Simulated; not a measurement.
# SrO (Fm-3m): Lu_Sr, q = +1, part 2 of 2

Aim: the structure, spin and electronic states of Lu_Sr in SrO (Fm-3m) with charge +1. The model is a cell of 54 host atoms with 1 Sr taken out and 1 Lu put in.

Plane-wave PAW DFT, r2SCAN; relaxation and single points of a defect supercell at fixed charge in a uniform background.

So far: Starting point; Relaxation, r2SCAN.

## (3) Single point on the relaxed structure

Level of this step: plane-wave PAW DFT, r2SCAN; single point of a charged defect supercell on the structure relaxed with r2SCAN; PAW set soft_1.

Defect states can disperse in a cell of this size, so the energy is taken again at a 2×2×2 shifted mesh, on the relaxed structure. This run also reports how far each state near the gap is spread.

The sampling is now a 2×2×2 shifted mesh.

The input, qp1.point/input.yaml:

```yaml
crystal:
  checkpoint: "../qp1.relax.run"
  host: checkpoint
total_charge: 1
basis:
  ecutwfc: 500
  xc_grid: 2
hamiltonian:
  xc: r2scan
  pseudopotentials: { kind: paw, paw: { folder: soft_1 } }
kpoints:
  mp_grid: { grid: [2, 2, 2], shift: [0.5, 0.5, 0.5] }
scf:
  occupations: { method: fermi_dirac, width: 0.01 }
  max_iter: 100
output:
  forces: true
  eigenvalues: true
  charged_corrections:
    epsilon: 3.86
    static_epsilon: 21.43
    defect_position: [0.5, 0.5, 0.5]
  eigenstates: { localisation: true }
  populations: true
  band_densities: [{ bands: [v1, v1] }, { bands: [c1, c1] }]
  write_density: true
  write_potential: true
  volumetric_format: npy
  elf: true
checkpoint:
  read: "../qp1.relax.run"
  write: "../qp1.point.run"
  compress: false
  write_wavefunctions: false
  write_every: 100000
```

On the command line:

```sh
dft run input.yaml --threads 4 --pin off --max-ram 15073MiB --backend cpu --events-out ev --progress --plain --runs-dir out
```

Numbers of over 12 decimals in the logs are rounded to 6 here.

Log:

```text
[...]
crystal.checkpoint: the structure is that of <dir>, a `relax` run, at its step 5: its result, under r2scan at a charge of 1 e; 54 atoms read, 0 with a starting moment; crystal.structure_sha256 for this input is
Lu: projections on atomic orbitals take those of the free atom [Kr 4d10] 4f14 5s2 5p6 5d1 6s2, of charge +0.00 (hamiltonian.pseudopotentials.projection_atoms); the dataset's partial waves leave at most 4.6e-5 of an orbital's norm unspanned inside its sphere
[...]
Crystal: 54 atoms, lattice volume = 927.516 Å³
Basis set: ecut = 500 eV, 23505 PW (Γ), exchange–correlation on 160×160×160 points (8 copies of the dense FFT grid, shifted against one another)
Bands: 277, of which v1, the nominal top of the filled ones, is band 223 counted from 1 (222 counted from 0)
Symmetry: 1 space group operations
[...]
k-points: 4 of 8 (time reversal used)
[...]
SCF iter   1: F=—  HF=-122631.595047 eV  |F-HF|=—  |Δ(HF+E_count)|=         —  Δρ=5.62e-4  dr2=3.10e-3  dr2_τ=1.62e-4  ethr=2.52e-7  ⟨swp⟩=12.0  Hψ=11447  notcnv=0  defer=12
eigensolver tolerance schedule calibrated: the retry pair's looser diagonalisation under-reported the residual by θ = 0.64 (0.16/decade); [...]
[...]
SCF iter   2: F=—  HF=-122631.594405 eV  |F-HF|=—  |Δ(HF+E_count)|=   6.42e-4  Δρ=2.69e-4  dr2=3.13e-4  dr2_τ=1.20e-4  ethr=2.52e-7  ⟨swp⟩=2.0  Hψ=2041  notcnv=0  defer=20
[...]
SCF iter   6: F=-122631.596122 eV  HF=-122631.596122 eV  |F-HF|=1.84e-8  |Δ(HF+E_count)|=   6.60e-7  Δρ=2.54e-6  dr2=3.85e-8  dr2_τ=5.76e-9  ethr=9.23e-12  ⟨swp⟩=19.5  Hψ=11047  notcnv=0
SCF 1 converged in 6 iterations: F = -122631.596122 eV  dr2 = 3.85e-8
[...]
SCF converged after 6 iterations
Free energy (F): -122631.596122 eV
[...]
Internal energy: -122631.596122 eV  (E = F + TS)
E sigma→0 (E₀):  -122631.596122 eV
Fermi energy:    9.612591 eV
[...]
--- Forces (eV/Å), atoms counted from 1 ---
  atom   1  Sr     0.00249866     0.00313815     0.00080729
  atom   2  O      0.00104871     0.00064649    -0.00021950
  [... 20 atoms left out ...]
  atom  23  Sr     0.00026831    -0.00423387     0.00686814
  [... 3 atoms left out ...]
  atom  27  Lu     0.00472242     0.00039461    -0.00084475
  [... 1 atom left out ...]
  atom  29  Sr    -0.00786676    -0.00684803    -0.00289229
  atom  30  O     -0.00089933     0.00003596    -0.01083993
  [... 3 atoms left out ...]
  atom  34  O     -0.00041128    -0.01329084    -0.00008314
  [... 1 atom left out ...]
  atom  36  O      0.01099012     0.00037892     0.00042704
  [... 8 atoms left out ...]
  atom  45  Sr    -0.00101480    -0.00722467    -0.00659971
  atom  46  O     -0.01572032    -0.00076703    -0.00008741
  [... 1 atom left out ...]
  atom  48  O     -0.00031001     0.00933176     0.00013327
  [... 3 atoms left out ...]
  atom  52  O     -0.00116324     0.00017985     0.01045114
  [... 2 atoms left out ...]
  max |Σ_I F_I| component: 3.96e-4 eV/Å
--- Charged-cell corrections in eV (Makov–Payne, q = +1.000 e, ε = 3.860 of the electrons, 21.430 with the ions) ---
[...]
E_corr1          = +0.552417  (monopole, q²α_M/2εL)
  F Makov-Payne    = n/a  (the rows are of the electrons' constant alone; dft place-levels tells what screens the charge)
[...]
--- Band table (eV) ---
[...]
[... further k-points left out ...]
--- Löwdin populations: 54 sites ---
  site symbol       q [e]
     0     Sr      8.3320
     1      O      7.3655
  [... 20 atoms left out ...]
    22     Sr      8.3151
  [... 3 atoms left out ...]
    26     Lu     24.1670
  [... 1 atom left out ...]
    28     Sr      8.3151
    29      O      7.1980
  [... 3 atoms left out ...]
    33      O      7.1977
  [... 1 atom left out ...]
    35      O      7.1983
  [... 8 atoms left out ...]
    44     Sr      8.3151
    45      O      7.1972
  [... 1 atom left out ...]
    47      O      7.1982
  [... 3 atoms left out ...]
    51      O      7.1980
  [... 2 atoms left out ...]
  spilling = 0.016670 (of n_electrons = 446.000000)
--- Band densities, each state counted as filled ---
  window                                       electrons  max residual (eV)  cut levels
  bands: [v1, v1]                               2.000000             2.8e-9           1
  bands: [c1, c1]                               2.000000             1.4e-4           1
```

Elapsed: 1.9 min, on 4 threads of Arm Neoverse V2, shared host; peak memory 5.9 GiB; 7.3 min of CPU time.

Reading the cycles: dr2 is the Hartree energy of the density residual (eV), the measure of convergence; HF is the Harris–Foulkes estimate of the energy, which meets the free energy F at convergence.

Under r2SCAN at a 2×2×2 shifted mesh the largest force component on this structure is 0.02 eV/Å.

From eigenstates.tsv, first k-point; energies on the run's zero. The participation number counts the atoms that a state is spread over, of 54; bands count from 0.

```tsv
spin	band	energy (eV)	occupation	participation	largest share on	share
both	217	7.479	2.00	22.6	O28	0.07
both	218	7.486	2.00	18.5	O28	0.10
both	219	7.486	2.00	18.5	O28	0.10
both	220	7.493	2.00	19.1	O42	0.08
both	221	7.585	2.00	24.5	O22	0.06
both	222	7.585	2.00	24.5	O18	0.06
both	223	11.873	0.00	47.5	Sr13	0.03
both	224	11.873	0.00	47.5	Sr17	0.03
both	225	11.931	0.00	47.4	Sr13	0.03
both	226	12.372	0.00	48.2	Sr35	0.03
both	227	12.379	0.00	52.6	Sr17	0.02
```

Under r2SCAN at the first k-point of a 2×2×2 shifted mesh, the highest filled state is spread over 25 of 54 atoms, and the lowest empty one, 4.29 eV above it, is spread over 47 of 54 atoms.

Löwdin populations of the atoms near the centre, and their excess over far atoms of the same element, which can also hold differences between inequivalent host sites (the log counts sites from 0):

```tsv
atom	distance from the centre (Å)	electrons	excess
Lu27	0.01	24.167	-
O48	2.33	7.198	-0.173
O36	2.33	7.198	-0.172
O52	2.33	7.198	-0.173
O46	2.33	7.197	-0.173
O30	2.33	7.198	-0.173
O34	2.33	7.198	-0.173
Sr29	3.63	8.315	-0.016
```

Smooth density of the highest filled band in the ac plane at fractional y = 0.500, through the centre, with atoms of Sr and Lu within 0.45 Å of it.

Ten steps, logarithmic in the rise over the least value, from '_' (0.00 × 1e-2 Å⁻³) to '@' (2.66 × 1e-2 Å⁻³), each cell a mean:
```
____........::----::..____................__............::::..
..______..__..::----::..__....____....::....__..::::....::::::
........::::....::::::....----::____..........--====::__....::
..__..::::..::..__......__::--..__..____......::----..::......
::......::::::::..____________..----......::....__..--==--....
::--::..........____......____..----....::----::....--==--....
::----::..__________....::..______..____..::----::........__..
..::--::::____....____........____________..::::::..........__
____......____......__________________________................
..__......____....::..______..________________......__........
..__..----::____......____--****==__________..::----..____....
..____::::......__________--%%@@%%==__________::--::________..
....______::----..__________++%%@@**..______________----::__..
......____..::--..____________::==--____........____::--::....
....::..____....__________________________..::..______....____
__............::::..______________....______....____..::::....
..____......::----::..____________..::....__________..::----::
::....::::....::----::..__..::..__....::....____....__..------
::..::====::__..::::::....::==--________..____....::::....::::
......----..::..........__..--......__________..::....::..__..
..........--====::......______..----......::......::..::......
::::::..__::----............____::--....::----::....::..____..
..::::::........____....::....____..____..::----::..__..______
....::::....::::::..__................____..::--::..........__
```
Columns run along a (10.9 Å), rows up along c (10.9 Å). Atoms in or near the plane, at fractional coordinates: Sr at (0.17, 0.17), Sr at (0.17, 0.50), Sr at (0.17, 0.83), Sr at (0.50, 0.17), Lu at (0.50, 0.50), Sr at (0.50, 0.83), Sr at (0.83, 0.17), Sr at (0.83, 0.50), Sr at (0.83, 0.83).

Smooth density of the lowest empty band in the ac plane at fractional y = 0.500, through the centre, with atoms of Sr and Lu within 0.45 Å of it.

Ten steps, logarithmic in the rise over the least value, from '_' (0.12 × 1e-3 Å⁻³) to '@' (5.05 × 1e-3 Å⁻³), each cell a mean:
```
##%%%%%%%%%%%%%%%%%%%%%%%%%%%%%%%%%%%%####%%%%%%%%%%%%########
%%%%%%%%%%%%%%%%%%%%%%%%%%%%%%%%%%%%%%%%%%%%%%%%@@@@%%%%%%####
##%%%%%%##%%@@@@%%%%%%@@@@@@%%%%@@%%%%%%%%%%%%@@%%%%%%%%%%%%##
%%%%%%%%++::%%@@%%%%%%%%@@@@##__**%%%%%%%%%%%%@@%%::==%%@@%%%%
%%%%%%@@@@##%%@@@@########%%@@%%##@@@@@@%%%%%%%%@@%%++##@@@@%%
%%%%%%@@@@@@@@@@@@##########@@@@@@@@@@@@%%%%%%%%%%@@@@@@@@@@%%
%%%%%%%%%%%%%%%%%%############%%%%%%%%%%%%%%%%%%%%%%%%%%%%%%%%
%%%%%%%%%%%%##############################%%%%%%%%%%%%%%%%%%##
##%%%%@@%%%%############%%%%%%%%##******####%%@@@@%%%%%%%%%%##
##%%%%@@@@%%%%########%%%%@@@@@@%%####****##%%@@@@@@%%%%%%%%%%
%%%%%%%%%%@@@@%%######%%@@@@@@@@@@%%####**##%%@@@@%%%%%%%%%%%%
%%%%%%%%++==@@@@%%####%%@@@@@@@@@@@@@@%%####%%@@@@++==%%@@%%%%
%%%%%%@@%%**##@@@@########%%@@@@@@@@@@%%######%%@@%%**##%%%%%%
%%%%%%%%%%@@@@@@%%####**####%%@@@@@@@@%%%%######%%@@@@@@@@%%%%
##%%%%%%%%%%@@@@%%####******##%%@@@@%%%%##########%%%%@@@@%%##
####%%%%%%%%%%%%%%%%####****######%%%%##############%%%%@@%%%%
%%%%%%%%%%%%%%%%%%%%%%%%############################%%%%%%%%%%
%%%%%%@@@@%%%%%%%%%%%%%%%%%%@@@@%%##########%%@@@@@@@@@@%%%%%%
%%%%@@@@%%%%@@%%%%%%%%@@@@@@%%@@@@%%########%%@@@@@@@@@@@@%%%%
%%%%@@@@++::%%@@%%%%%%%%@@@@##==##@@%%%%####%%@@@@++++@@@@%%%%
##%%%%@@%%****@@@@%%%%%%%%%%%%##++@@@@@@%%%%%%@@@@%%++##%%%%%%
####%%%%%%@@@@@@@@%%%%%%%%%%%%@@%%%%@@@@@@%%%%@@@@@@%%%%%%%%%%
######%%%%%%@@@@%%%%%%%%%%%%%%%%%%%%%%%%%%%%%%%%%%%%%%%%%%%%%%
##########%%%%%%%%%%######%%%%%%%%%%%%##%%%%%%%%%%%%%%##%%%%##
```
Columns run along a (10.9 Å), rows up along c (10.9 Å). Atoms in or near the plane, at fractional coordinates: Sr at (0.17, 0.17), Sr at (0.17, 0.50), Sr at (0.17, 0.83), Sr at (0.50, 0.17), Lu at (0.50, 0.50), Sr at (0.50, 0.83), Sr at (0.83, 0.17), Sr at (0.83, 0.50), Sr at (0.83, 0.83).

Electrostatic potential energy in the ac plane at fractional y = 0.500, through the centre, with atoms of Sr and Lu within 0.45 Å of it. With pseudopotentials it is smooth inside the atoms' cores, unlike the true potential.

Ten even steps from '0' (-143 eV) to '9' (12 eV), each cell a mean:
```
9999999999999999999999999999999
9998899999999888999999998899999
9986347999999744799999984358999
9985002799999710169999983004899
9998401589999851038999997202799
9999876789999997668999999866899
9999999999999999999999999999999
9999999999999999999999999999999
9999999999999999999999999999999
9998899999999888999999998899999
9986347999998755789999974358999
9985002799999743469999983004899
9998411589999864458999997202799
9999876789999997778999999866899
9999999999999999999999999999999
9999999999999999999999999999999
9999999999999999999999999999999
9998899999999888999999998899999
9986347999999733689999974358999
9985002799999710169999983004899
9998401589999851038999997202799
9999876799999997678999999866899
9999999999999999999999999999999
9999999999999999999999999999999
```
Columns run along a (10.9 Å; values clipped at the 3rd and 97th percentile), rows up along c (10.9 Å). Atoms in or near the plane, at fractional coordinates: Sr at (0.17, 0.17), Sr at (0.17, 0.50), Sr at (0.17, 0.83), Sr at (0.50, 0.17), Lu at (0.50, 0.50), Sr at (0.50, 0.83), Sr at (0.83, 0.17), Sr at (0.83, 0.50), Sr at (0.83, 0.83).

From the caveats of place-levels on the r2SCAN run of this state at a 2×2×2 shifted mesh, each cut to its opening words:

- charge +1: how wide its charge is, is not read beside other atoms or cores, and a band state would take no correction
- charge +1: its alignment with the host at atomic sites is doubtful: the cell is too small to show whether the defect's potential has decayed: take a larger one

## (4) Summary of results

- charge: +1
- total moment: none, the run has no spin polarisation
- energy gained in the first finished relaxation of this state as set up: 2.16 eV, from the randomly displaced start
- largest displacement from the ideal sites: 0.25 Å
- neighbours of Lu27: O 2.33, O 2.33, O 2.33, O 2.33, O 2.33, O 2.33 Å
- move of Lu27 off its site: 0.00 Å
- highest filled state at the first k-point: spread over 25 of 54 atoms
- lowest empty state at the first k-point: 4.29 eV above it, spread over 47 of 54 atoms

What this shows: At charge +1 the cell relaxes by 2.16 eV from its start (a figure that depends in part on that start) in its first finished relaxation; after the last one (r2SCAN) atoms stand up to 0.25 Å from the ideal sites; at the first k-point the highest filled state is spread over 25 of 54 atoms and the lowest empty one lies 4.29 eV above it. place-levels (r2SCAN) holds charge +1 at 0 μB, and puts (+1/0) at 3.84 eV (with band filling) above the valence top, with a gap of 3.80 eV. The energy fell by 2.160 eV from the randomly displaced start; against the sites as typed, O46 ends farthest off, by 0.25 Å, once the mean shift is taken out. Against a neutral run at the same places, place-levels reads the difference in charge as wide (3.70 Å where it is widest against the cell, wide from 1.55 Å); the carrier so read can be that of either run. What this leaves open: r2SCAN makes the gap too small and tends to spread out bound carriers; spin–orbit coupling, which can matter with heavy atoms, is left out.

[Logs are printed without paths, hosts, clocks, repeated set-up lines and the standing remarks that a program may print on its own settings, such as how far it seeks lower states.]

[Hosts, paths, dates, database ids (printed as entryN), source tags and the programs' standing remarks are cut or masked in the printed files.]

[A defect's name tells the site on which it was built; relaxed atoms can leave that site.]

[For some hosts the program warned that the k-mesh of the response run may be too coarse for force constants and the static dielectric constant; such warnings are not shown here.]
